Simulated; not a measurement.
**Self-trapping of an added hole in MgB2C2 (Pnnm)**

Question: is an added hole in MgB2C2 (Pnnm) a free carrier or a small polaron? The trial puts it on one C atom. The model is a cell of 60 host atoms; several levels of theory are compared, with their cost.

Program: an electronic-structure code. Level of theory: plane-wave PAW DFT, HSE06; relaxation of all atoms of a supercell at fixed charge in a uniform background; PAW set soft_1. Results are calculated unless marked as measured.

In doubt: the hybrid run may have settled on a false gap or state, so the values of those runs are not to be relied on; a hybrid run on one k-point, which bears on gaps, levels and energies.

### Step 1. Starting point

The cell holds 60 atoms: 12 Mg, 24 B and 24 C. Its edges and angles: a = 8.528 Å, b = 8.528 Å, c = 8.298 Å, α = 90.0°, β = 90.0°, γ = 65.6°. It derives from MgB2C2 (space group Pnnm). Nearest the centre at fractional (0.503, 0.718, 0.500): C34 at 0.00 Å, B28 at 1.82 Å, B49 at 1.84 Å, B29 at 1.84 Å, Mg44 at 2.33 Å, Mg24 at 2.33 Å, Mg22 at 2.39 Å, C60 at 2.72 Å. The cell carries charge +1.

Known beforehand: the electronic dielectric constant, (10.49, 6.47, 9.36), and the static one, (15.97, 10.30, 13.23), from a response run on this crystal (DFPT, PBEsol) at that run's own cell.

The cell's shortest repeat is 8.3 Å.

The centre named in tables marks the trial (one C atom), and distances without another origin count from it. The distances above are those of the displaced start.

### Step 2. Relaxation with the hole, HSE06

A share of exact exchange removes much of the self-interaction that would spread the carrier over the cell. The share of exact exchange was chosen, not fitted; 1/ε∞ of the host is 0.11. A carrier doesn't trap itself from the perfect lattice, where equivalent sites compete, so the atoms around the trial site start displaced and the spin starts there. The total moment is locked to that of one carrier.

Input file qp1_M1_trap.hrelax/input.yaml:

```yaml
crystal:
  lattice:
    - [4.61713647, 7.17054466, 0.0]
    - [-4.61713647, 7.17054466, 0.0]
    - [0.0, 0.0, 8.29776874]
  atoms:
    - { symbol: Mg, position: [0.0, 0.5, 0.166667] }
    - { symbol: Mg, position: [0.5, 0.0, 0.166667] }
    - { symbol: Mg, position: [0.0, 0.0, 0.0] }
    - { symbol: Mg, position: [0.5, 0.5, 0.0] }
    - { symbol: B, position: [0.306868, 0.422731, 0.166667] }
    - { symbol: B, position: [0.806868, 0.922731, 0.166667] }
    - { symbol: B, position: [0.193132, 0.077269, 0.166667] }
    - { symbol: B, position: [0.693132, 0.577269, 0.166667] }
    - { symbol: B, position: [0.422731, 0.806868, 0.0] }
    - { symbol: B, position: [0.922731, 0.306868, 0.0] }
    - { symbol: B, position: [0.077269, 0.693132, 0.0] }
    - { symbol: B, position: [0.577269, 0.193132, 0.0] }
    - { symbol: C, position: [0.002565, 0.218251, 0.166667] }
    - { symbol: C, position: [0.502565, 0.718251, 0.166667] }
    - { symbol: C, position: [0.497435, 0.281749, 0.166667] }
    - { symbol: C, position: [0.997435, 0.781749, 0.166667] }
    - { symbol: C, position: [0.218251, 0.502565, 0.0] }
    - { symbol: C, position: [0.718251, 0.002565, 0.0] }
    - { symbol: C, position: [0.281749, 0.997435, 0.0] }
    - { symbol: C, position: [0.781749, 0.497435, 0.0] }
    - { symbol: Mg, position: [0.0, 0.5, 0.5] }
    - { symbol: Mg, position: [0.5, 0.0, 0.5] }
    - { symbol: Mg, position: [0.0, 0.0, 0.333333] }
    - { symbol: Mg, position: [0.5, 0.5, 0.333333] }
    - { symbol: B, position: [0.306868, 0.422731, 0.5] }
    - { symbol: B, position: [0.806868, 0.922731, 0.5] }
    - { symbol: B, position: [0.193132, 0.077269, 0.5] }
    - { symbol: B, position: [0.723421, 0.554929, 0.5] }
    - { symbol: B, position: [0.410108, 0.820885, 0.307061] }
    - { symbol: B, position: [0.922731, 0.306868, 0.333333] }
    - { symbol: B, position: [0.077269, 0.693132, 0.333333] }
    - { symbol: B, position: [0.577269, 0.193132, 0.333333] }
    - { symbol: C, position: [0.002565, 0.218251, 0.5] }
    - { symbol: C, position: [0.502565, 0.718251, 0.5], spin: 1.0 }
    - { symbol: C, position: [0.497435, 0.281749, 0.5] }
    - { symbol: C, position: [0.997435, 0.781749, 0.5] }
    - { symbol: C, position: [0.218251, 0.502565, 0.333333] }
    - { symbol: C, position: [0.718251, 0.002565, 0.333333] }
    - { symbol: C, position: [0.281749, 0.997435, 0.333333] }
    - { symbol: C, position: [0.781749, 0.497435, 0.333333] }
    - { symbol: Mg, position: [0.0, 0.5, 0.833333] }
    - { symbol: Mg, position: [0.5, 0.0, 0.833333] }
    - { symbol: Mg, position: [0.0, 0.0, 0.666667] }
    - { symbol: Mg, position: [0.5, 0.5, 0.666667] }
    - { symbol: B, position: [0.306868, 0.422731, 0.833333] }
    - { symbol: B, position: [0.806868, 0.922731, 0.833333] }
    - { symbol: B, position: [0.193132, 0.077269, 0.833333] }
    - { symbol: B, position: [0.693132, 0.577269, 0.833333] }
    - { symbol: B, position: [0.410108, 0.820885, 0.692939] }
    - { symbol: B, position: [0.922731, 0.306868, 0.666667] }
    - { symbol: B, position: [0.077269, 0.693132, 0.666667] }
    - { symbol: B, position: [0.577269, 0.193132, 0.666667] }
    - { symbol: C, position: [0.002565, 0.218251, 0.833333] }
    - { symbol: C, position: [0.502565, 0.718251, 0.833333] }
    - { symbol: C, position: [0.497435, 0.281749, 0.833333] }
    - { symbol: C, position: [0.997435, 0.781749, 0.833333] }
    - { symbol: C, position: [0.218251, 0.502565, 0.666667] }
    - { symbol: C, position: [0.718251, 0.002565, 0.666667] }
    - { symbol: C, position: [0.281749, 0.997435, 0.666667] }
    - { symbol: C, position: [0.781749, 0.497435, 0.666667] }
  host:
    repeats: [1, 1, 3]
    atoms:
      - { symbol: Mg, position: [0.0, 0.5, 0.5] }
      - { symbol: Mg, position: [0.5, 0.0, 0.5] }
      # ... 18 more atoms of the perfect host
total_charge: 1
basis:
  ecutwfc: 420
  xc_grid: 2
hamiltonian:
  xc: hse06
  pseudopotentials: { kind: paw, paw: { folder: soft_1 } }
kpoints:
  mp_grid: { grid: [1, 1, 1] }
magnetization:
  spin_polarized: true
  initial_magnetization: 1
  spin_locking: { lock_magnetization: hard }
scf:
  occupations: { method: fixed }
  max_iter: 80
output:
  forces: true
  charged_corrections:
    epsilon: [10.49, 6.47, 9.36]
    static_epsilon: [15.97, 10.3, 13.23]
    defect_position: [0.502565, 0.71825, 0.5]
relax:
  f_tol: 0.03
  max_steps: 45
  random_displacement: { amplitude: 0.02, seed: 3237 }
checkpoint:
  write: "../qp1_M1_trap.hrelax.run"
  compress: false
  write_wavefunctions: true
  write_every: 100000
```

The run is started by

```
dft run input.yaml --threads 4 --pin off --max-ram 9420MiB --backend cpu --events-out ev --progress --plain --runs-dir out
```

Numbers of over 12 decimals in the logs are rounded to 6 here.

Log:

```text
[... repeated set-up lines and file paths are left out, and long positions are rounded to six places ...]
exact exchange: scf.exx.singularity resolves to wigner_seitz, which cuts the screened interaction at the faces of the exchange supercell's Wigner-Seitz cell, so that each pair interacts once, at the shortest of its separations (the periodic images that this [...]
Engine: dft, aarch64-unknown-linux-gnu
Pseudopotentials: kind: paw
Pseudopotential: Mg, paw, valence charge 10, recommended cutoff 420 eV (normal), soft_1/Mg.paw
Pseudopotential: B, paw, valence charge 3, recommended cutoff 420 eV (normal), soft_1/B.paw
Pseudopotential: C, paw, valence charge 4, recommended cutoff 420 eV (normal), soft_1/C.paw
Functional definition: HSE06
  parameter a = 0.25
  parameter omega = 0.11/bohr
  exchange = pbe_x - a*pbe_x_sr(omega) + a*exact_x_sr(omega)
  correlation = pbe_c
davidson cushion auto → on  (no smearing: the cushion is to keep the highest requested band from converging to the state above it; pin scf.eigensolver.cushion to override)
Crystal: 60 atoms, lattice volume = 549.435 Å³
Basis set: ecut = 420 eV, 10723 PW (Γ), exchange–correlation on 120×120×120 points (8 copies of the dense FFT grid, shifted against one another)
Bands: 204, of which v1, the nominal top of the filled ones, is band 144 counted from 1 (143 counted from 0)
Symmetry: 1 space group operations
k-points: 1
Non-local potential: Mg, projectors of the file, l = 0: 3, l = 1: 2, l = 2: 1
Non-local potential: B, projectors of the file, l = 0: 2, l = 1: 2, l = 2: 1
Non-local potential: C, projectors of the file, l = 0: 2, l = 1: 2, l = 2: 1
PAW form: soft (Blöchl's): semilocal exchange-correlation on the pseudo side does not see the compensation charge
PAW frozen core: Mg, regenerated for the run's functional, and the local potential with it (the file was generated under x = pbe(κ = 0.804, μ = 0.219515), c = pbe(β = 0.066725))
PAW frozen core: B, regenerated for the run's functional, and the local potential with it (the file was generated under x = pbe(κ = 0.804, μ = 0.219515), c = pbe(β = 0.066725))
PAW frozen core: C, regenerated for the run's functional, and the local potential with it (the file was generated under x = pbe(κ = 0.804, μ = 0.219515), c = pbe(β = 0.066725))
PAW one-centre angular grid: Mg, 110 points (default); XC on 96 Gauss nodes
PAW one-centre angular grid: B, 110 points (default); XC on 64 Gauss nodes
PAW one-centre angular grid: C, 110 points (default); XC on 64 Gauss nodes
Initial density: superposition of atomic densities (chi_scale 0.1, normalization cell, long waves kept (reshape's long-wave potential 0.01 eV rms))
Starting moments: Σ|m| = 1 μB on 1 of 60 sites
Initial wavefunctions: pseudopotential atomic-orbital guess
Functional: x = pbe(κ = 0.804, μ = 0.219515), c = pbe(β = 0.066725), warm-up for x = pbe(κ = 0.804, μ = 0.219515) + 0.25 (exact − pbe) at short range (hse, ω = 0.207870 Å⁻¹), c = pbe(β = 0.066725); [...]
iter 1 solved again at ethr=3.06e-2 eV; its pass at ethr=1.00e-1 eV (dr2=8.79e1 eV) is discarded
SCF iter   1: F=—  HF=-32893.122252 eV  |F-HF|=—  |Δ(HF+E_count)|=         —  Δρ=5.76e-2 (↑5.73e-2 ↓5.76e-2)  dr2=8.76e1  dr2_m=9.17e-2  M=1.000 μB ∫|m|=1.104 μB  β_m=0.30  ethr=3.06e-2  ⟨swp⟩=2.0  Hψ=2314  notcnv=0
preconditioner: auto → none  [insulator: Δε(μ)=0.519 eV  Ē_g=13.036 eV  n_scr=148 (ndim 8)  ℏωp=21.9 eV  f_vac=0.000]
SCF iter   2: F=—  HF=-32868.798436 eV  |F-HF|=—  |Δ(HF+E_count)|=    2.43e1  Δρ=2.94e-2 (↑2.91e-2 ↓2.94e-2)  dr2=1.72e1  dr2_m=1.42e-1  M=1.000 μB ∫|m|=1.179 μB  β_m=0.39  ethr=3.05e-2  ⟨swp⟩=3.0  Hψ=913  notcnv=0
SCF iter   3: F=—  HF=-32865.973278 eV  |F-HF|=—  |Δ(HF+E_count)|=    2.83e0  Δρ=1.64e-2 (↑1.63e-2 ↓1.64e-2)  dr2=1.32e1  dr2_m=8.50e-2  M=1.000 μB ∫|m|=1.233 μB  β_m=0.34  ethr=6.01e-3  ⟨swp⟩=5.0  Hψ=1105  notcnv=0
SCF iter   4: F=—  HF=-32864.424374 eV  |F-HF|=—  |Δ(HF+E_count)|=    1.55e0  Δρ=1.01e-2 (↑8.35e-3 ↓1.01e-2)  dr2=1.99e0  dr2_m=4.85e-2  M=1.000 μB ∫|m|=1.155 μB  β_m=0.35  ethr=4.59e-3  ⟨swp⟩=4.0  Hψ=994  notcnv=0
SCF iter   5: F=—  HF=-32864.240102 eV  |F-HF|=—  |Δ(HF+E_count)|=   1.84e-1  Δρ=5.03e-3 (↑3.33e-3 ↓5.03e-3)  dr2=3.64e-1  dr2_m=2.01e-2  M=1.000 μB ∫|m|=1.142 μB  β_m=0.34  ethr=6.94e-4  ⟨swp⟩=3.0  Hψ=964  notcnv=0
SCF iter   6: F=—  HF=-32864.229703 eV  |F-HF|=—  |Δ(HF+E_count)|=   1.04e-2  Δρ=2.60e-3 (↑1.66e-3 ↓2.60e-3)  dr2=5.44e-2  dr2_m=9.97e-3  M=1.000 μB ∫|m|=1.140 μB  β_m=0.45  ethr=1.27e-4  ⟨swp⟩=3.5  Hψ=976  notcnv=0
SCF iter   7: F=—  HF=-32864.243526 eV  |F-HF|=—  |Δ(HF+E_count)|=   1.38e-2  Δρ=1.00e-3 (↑1.00e-3 ↓9.74e-4)  dr2=2.79e-2  dr2_m=2.45e-3  M=1.000 μB ∫|m|=1.145 μB  β_m=0.41  ethr=1.89e-5  ⟨swp⟩=4.0  Hψ=1064  notcnv=0
SCF iter   8: F=—  HF=-32864.241955 eV  |F-HF|=—  |Δ(HF+E_count)|=   1.57e-3  Δρ=4.28e-4 (↑4.28e-4 ↓4.23e-4)  dr2=2.91e-3  dr2_m=6.72e-4  M=1.000 μB ∫|m|=1.148 μB  β_m=0.42  ethr=9.73e-6  ⟨swp⟩=4.0  Hψ=1046  notcnv=0
SCF iter   9: F=—  HF=-32864.242089 eV  |F-HF|=—  |Δ(HF+E_count)|=   1.35e-4  Δρ=2.52e-4 (↑2.52e-4 ↓2.48e-4)  dr2=4.18e-4  dr2_m=2.68e-4  M=1.000 μB ∫|m|=1.149 μB  β_m=0.44  ethr=1.01e-6  ⟨swp⟩=4.0  Hψ=1062  notcnv=0
SCF iter  10: F=—  HF=-32864.242472 eV  |F-HF|=—  |Δ(HF+E_count)|=   3.82e-4  Δρ=1.57e-4 (↑1.57e-4 ↓1.52e-4)  dr2=2.26e-4  dr2_m=1.03e-4  M=1.000 μB ∫|m|=1.150 μB  β_m=0.43  ethr=1.46e-7  ⟨swp⟩=4.0  Hψ=1161  notcnv=0
SCF iter  11: F=—  HF=-32864.242550 eV  |F-HF|=—  |Δ(HF+E_count)|=   7.88e-5  Δρ=8.32e-5 (↑7.90e-5 ↓8.32e-5)  dr2=8.67e-5  dr2_m=2.79e-5  M=1.000 μB ∫|m|=1.151 μB  β_m=0.40  ethr=7.89e-8  ⟨swp⟩=4.0  Hψ=1114  notcnv=0
SCF iter  12: F=—  HF=-32864.242567 eV  |F-HF|=—  |Δ(HF+E_count)|=   1.70e-5  Δρ=5.22e-5 (↑5.22e-5 ↓3.70e-5)  dr2=2.57e-5  dr2_m=7.82e-6  M=1.000 μB ∫|m|=1.151 μB  β_m=0.38  ethr=3.02e-8  ⟨swp⟩=4.0  Hψ=1096  notcnv=0
iter 13 solved again at ethr=8.63e-10 eV; its pass at ethr=8.97e-9 eV (dr2=2.48e-6 eV) is discarded
SCF iter  13: F=—  HF=-32864.242574 eV  |F-HF|=—  |Δ(HF+E_count)|=   6.68e-6  Δρ=2.54e-5 (↑2.03e-5 ↓2.54e-5)  dr2=2.48e-6  dr2_m=2.10e-6  M=1.000 μB ∫|m|=1.151 μB  β_m=0.45  ethr=8.63e-10  ⟨swp⟩=2.0  Hψ=1958  notcnv=0
SCF iter  14: F=—  HF=-32864.242577 eV  |F-HF|=—  |Δ(HF+E_count)|=   3.02e-6  Δρ=1.22e-5 (↑1.11e-5 ↓1.22e-5)  dr2=1.91e-6  dr2_m=5.16e-7  M=1.000 μB ∫|m|=1.151 μB  β_m=0.42  ethr=8.63e-10  ⟨swp⟩=4.0  Hψ=1184  notcnv=0
SCF iter  15: F=—  HF=-32864.242578 eV  |F-HF|=—  |Δ(HF+E_count)|=   4.60e-7  Δρ=7.34e-6 (↑7.34e-6 ↓5.74e-6)  dr2=5.33e-7  dr2_m=1.62e-7  M=1.000 μB ∫|m|=1.151 μB  β_m=0.42  ethr=6.67e-10  ⟨swp⟩=4.0  Hψ=1092  notcnv=0
[...]
[... the SCF cycles and remarks between the steps are left out from here to the last step ...]
relax step   2: F+E_penalty+E_count = -32874.43856265 eV  Δ(F+E_penalty+E_count) = -2.440e0 eV  max|allowed force component| = 3.217e0 eV/Å  Δτ_max = 0.1606 Å  (11 SCF iters, dr2 threshold 1.00e-4 eV, accepted)
relax step   3: F+E_penalty+E_count = -32875.16427596 eV  Δ(F+E_penalty+E_count) = -7.257e-1 eV  max|allowed force component| = 1.606e-1 eV/Å  Δτ_max = 0.1235 Å  (10 SCF iters, dr2 threshold 1.00e-4 eV, accepted)
relax step   4: F+E_penalty+E_count = -32875.17122276 eV  Δ(F+E_penalty+E_count) = -6.947e-3 eV  max|allowed force component| = 1.601e-2 eV/Å  Δτ_max = 0.0120 Å  (8 SCF iters, dr2 threshold 1.61e-6 eV, accepted)
iter 1 solved again at ethr=9.25e-11 eV; its pass at ethr=1.00e-1 eV (dr2=2.65e-7 eV) is discarded
SCF iter   1: F=—  HF=-32875.171223 eV  |F-HF|=—  |Δ(HF+E_count)|=         —  Δρ=6.78e-6 (↑6.71e-6 ↓6.78e-6)  dr2=2.68e-7  dr2_m=4.81e-8  M=1.000 μB ∫|m|=1.301 μB  β_m=0.30  ethr=9.25e-11  ⟨swp⟩=10.0  Hψ=1575  notcnv=0
SCF iter   2: F=—  HF=-32875.171223 eV  |F-HF|=—  |Δ(HF+E_count)|=   9.46e-8  Δρ=4.68e-6 (↑4.68e-6 ↓4.60e-6)  dr2=8.97e-8  dr2_m=2.73e-8  M=1.000 μB ∫|m|=1.301 μB  β_m=0.52  ethr=9.25e-11  ⟨swp⟩=7.0  Hψ=977  notcnv=0
SCF iter   3: F=-32875.171223 eV  HF=-32875.171223 eV  |F-HF|=4.77e-8  |Δ(HF+E_count)|=   2.10e-8  Δρ=1.45e-6 (↑1.25e-6 ↓1.45e-6)  dr2=5.64e-8  dr2_m=4.30e-9  M=1.000 μB ∫|m|=1.301 μB  ethr=3.11e-11  ⟨swp⟩=7.0  Hψ=1269  notcnv=0
SCF 10 converged in 3 iterations: F = -32875.171223 eV  dr2 = 5.64e-8
  Residual-converged pass: ⟨swp⟩=2.0  Hψ=617  notcnv=0  max |occ|·‖R‖ = 5.2e-6 eV (tolerance 6.7e-6 eV)  dr2=5.64e-8  dr2_m=4.32e-9  dr2_onsite=4.49e-9  max |Δocc| = 0.0e0
hybrid outer 1: dexx = +8.983e-9 eV, tail = 1.31e-7 eV
SCF iter   1: F=—  HF=-32875.171223 eV  |F-HF|=—  |Δ(HF+E_count)|=         —  Δρ=1.67e-6 (↑1.33e-6 ↓1.67e-6)  dr2=8.93e-8  dr2_m=5.13e-9  M=1.000 μB ∫|m|=1.301 μB  β_m=0.30  ethr=3.48e-10  ⟨swp⟩=6.0  Hψ=937  notcnv=0
iter 2 solved again at ethr=1.94e-12 eV; its pass at ethr=3.11e-11 eV (dr2=5.56e-9 eV) is discarded
SCF iter   2: F=-32875.171223 eV  HF=-32875.171223 eV  |F-HF|=2.46e-9  |Δ(HF+E_count)|=   1.94e-8  Δρ=9.70e-7 (↑9.40e-7 ↓9.70e-7)  dr2=6.46e-9  dr2_m=2.88e-9  M=1.000 μB ∫|m|=1.301 μB  ethr=7.23e-12 (applied; sched 1.94e-12)  ⟨swp⟩=2.0  Hψ=1975  notcnv=0
SCF 11 converged in 2 iterations: F = -32875.171223 eV  dr2 = 6.46e-9
hybrid outer 2: dexx = +2.128e-9 eV, tail = 2.30e-8 eV, Δε = 9.87e-5 eV (about 1.23e-4 eV left of the loop's levels), ΔF = 7.53e-5 eV/Å (tail 4.16e-4)
the filled states extend beyond the cell (their overlap across the Brillouin zone is 0.000, against 0 in a metal and nearly 1 for localised states). With one k-point a hybrid's gap, moments and forces can then be wrong. [...]
this state was not tested for a lower state beside it, because the functional holds exact exchange (a hybrid, or Hartree-Fock), whose exchange loop this test does not read (fock_operator); [...]
relax step   5: F+E_penalty+E_count = -32875.17122285 eV  Δ(F+E_penalty+E_count) = -8.744e-8 eV  max|allowed force component| = 1.593e-2 eV/Å  Δτ_max = 0.0000 Å  (5 SCF iters, accepted)
hybrid SCF converged: 2 outer / 5 inner (+0 warm-up), last move |dexx| = 2.13e-9 eV, tail = 2.30e-8 eV
Magnetization: 1.0000 μB (144.0000 up, 143.0000 down)
Absolute magnetization: 1.3048 μB (∫|ρ↑−ρ↓|, with the PAW one-centre terms)
Spin contamination: 0.0044 ħ² per cell (⟨S²⟩ above its minimum at these occupations)
Per-site moments (μB) at R_I (Å): [(-0.000932997, 0.954223), (-0.000932019, 0.954231), (-0.000932233, 0.954048), [... 57 left out ...]
Free energy (F): -32875.171223 eV
Harris-Foulkes:  -32875.171223 eV  (|F-HF|=2.46e-9)
Internal energy: -32875.171223 eV  (E = F + TS)
E sigma→0 (E₀):  -32875.171223 eV
Fermi energy:    7.546042 (↑ 7.546042, ↓ 6.807807) eV
--- Per-component energies (eV) ---
  E_band       = -4300.661382
  E_kinetic    = 4143.716676
  E_local      = -23577.425241  (includes V_loc(G=0)·N_el)
  E_nonlocal   = 3063.253760
  E_hartree    = 8097.118470
  E_xc         = -1829.939691
  E_vxc        = -2212.050414  (∫ρ·V_xc dr)
  E_exx        = -961.615352  (= α·E_x^exact, valence–valence)
  E_paw        = -7333.273463  (= ΣΔE_a)
  E_vpaw       = 10.838597  (= ΣTr[D̂ρ^β])
  E_aug_tail   = -0.001027  (compensation charges beyond the density's cutoff)
  E_ewald      = -14475.872193
  E_core_change = -1.133164  (= ΣΔE_core)
  E_smearing   = -0.000000  (= −TS)
  E_closure    = -0.000000  (closes the sum)
  E_deformation_potential = 16.581942  (in the stress; not in F)
  Σ components = -32875.171223   (vs F -32875.171223, Δ=7.28e-12)
--- Forces (eV/Å), atoms counted from 1 ---
  atom   1  Mg    -0.00321151     0.00251547     0.00119729
  atom   2  Mg    -0.00122167    -0.00477800    -0.00060669
  [... 19 atoms left out ...]
  atom  22  Mg    -0.01093714     0.00209946     0.00328387
  [... 1 atom left out ...]
  atom  24  Mg     0.00088182     0.00171052    -0.00660278
  [... 3 atoms left out ...]
  atom  28  B     -0.01092294    -0.00697501    -0.00610408
  atom  29  B      0.00958043    -0.00280637     0.00402129
  [... 4 atoms left out ...]
  atom  34  C     -0.00631490     0.00875248     0.00304729
  [... 5 atoms left out ...]
  atom  40  C      0.00250497     0.00294637     0.00776180
  [... 3 atoms left out ...]
  atom  44  Mg     0.00460900    -0.00036534     0.00079463
  [... 4 atoms left out ...]
  atom  49  B      0.01155018     0.00210519    -0.01505396
  [... 9 atoms left out ...]
  atom  59  C     -0.00607233     0.00195531     0.01278578
  atom  60  C      0.00416030    -0.00082845    -0.00552575
  max |Σ_I F_I| component: 4.75e-5 eV/Å
--- Charged-cell corrections in eV (Makov–Payne, q = +1.000 e, ε = [15.970, 10.300, 13.230]) ---
  F (periodic)     = -32875.171223  (uncorrected; the corrections below are reported, never added to it)
  E_corr1          = +0.193788  (monopole, q²α_M/2ε̄L, of the cell on which ε is isotropic)
  F Makov-Payne    = -32874.977435  (F + E_corr1; no measured alignment; for a localised charge, not one spread in a band: unchecked)
  no potential alignment in this run, which stands beside a crystal: run the host's input off dft write-host-input, and read the two finished runs by dft place-levels (neither reads a slab, a wire or a sheet, whose cell leaves a vacuum)
--- Band table (eV) ---
  k-point 0 ↑: bands = ["-72.5452", "-72.5451", "-72.5440", "-72.5437", [... 177 left out ...] "16.3640", "16.3647", "16.3655", "16.3657"]
  k-point 0 ↓: bands = ["-72.5463", "-72.5462", "-72.5451", "-72.5448", [... 177 left out ...] "16.3665", "16.3672", "16.3680", "16.3681"]
  guard bands above this table: 19 of the run's 204 bands. The solve was not asked for them (output.publish_guard_bands: true or output.eigenvalues: true publishes all)
--- Relaxed structure (5 steps of the walk, 5 accepted, 0 SCFs on fresh bases) ---
  F+E_penalty+E_count = -32875.17122285 eV   max|allowed force component| = 1.593e-2 eV/Å
  atoms:
    - { symbol: Mg, position: [0.000210, 0.500001, 0.166812] }
    - { symbol: Mg, position: [0.500142, 0.000203, 0.166840] }
    [... 19 atoms left out ...]
    - { symbol: Mg, position: [0.500432, -0.000373, 0.500126] }
    [... 1 atom left out ...]
    - { symbol: Mg, position: [0.500073, 0.500129, 0.333629] }
    [... 3 atoms left out ...]
    - { symbol: B, position: [0.698049, 0.572341, 0.500225] }
    - { symbol: B, position: [0.427810, 0.802261, 0.333479] }
    [... 4 atoms left out ...]
    - { symbol: C, position: [0.505171, 0.715394, 0.500176] }
    [... 5 atoms left out ...]
    - { symbol: C, position: [0.784725, 0.495038, 0.333501] }
    [... 3 atoms left out ...]
    - { symbol: Mg, position: [0.500013, 0.500168, 0.666859] }
    [... 4 atoms left out ...]
    - { symbol: B, position: [0.427744, 0.802238, 0.666891] }
    [... 9 atoms left out ...]
    - { symbol: C, position: [0.284708, 0.994972, 0.666801] }
    - { symbol: C, position: [0.784748, 0.495055, 0.666889] }
```

It took 3.9 min on 4 threads of Arm Neoverse V2, shared host; peak memory 1.5 GiB; 15 min of CPU time.

[end of part 1 of 2]

[Logs are printed without paths, hosts, clocks, repeated set-up lines and the standing remarks that a program may print on its own settings, such as how far it seeks lower states.]

[Hosts, paths, dates, database ids (printed as entryN), source tags and the programs' standing remarks are cut or masked in the printed files.]

[For some hosts the program warned that the k-mesh of the response run may be too coarse for force constants and the static dielectric constant; such warnings are not shown here.]
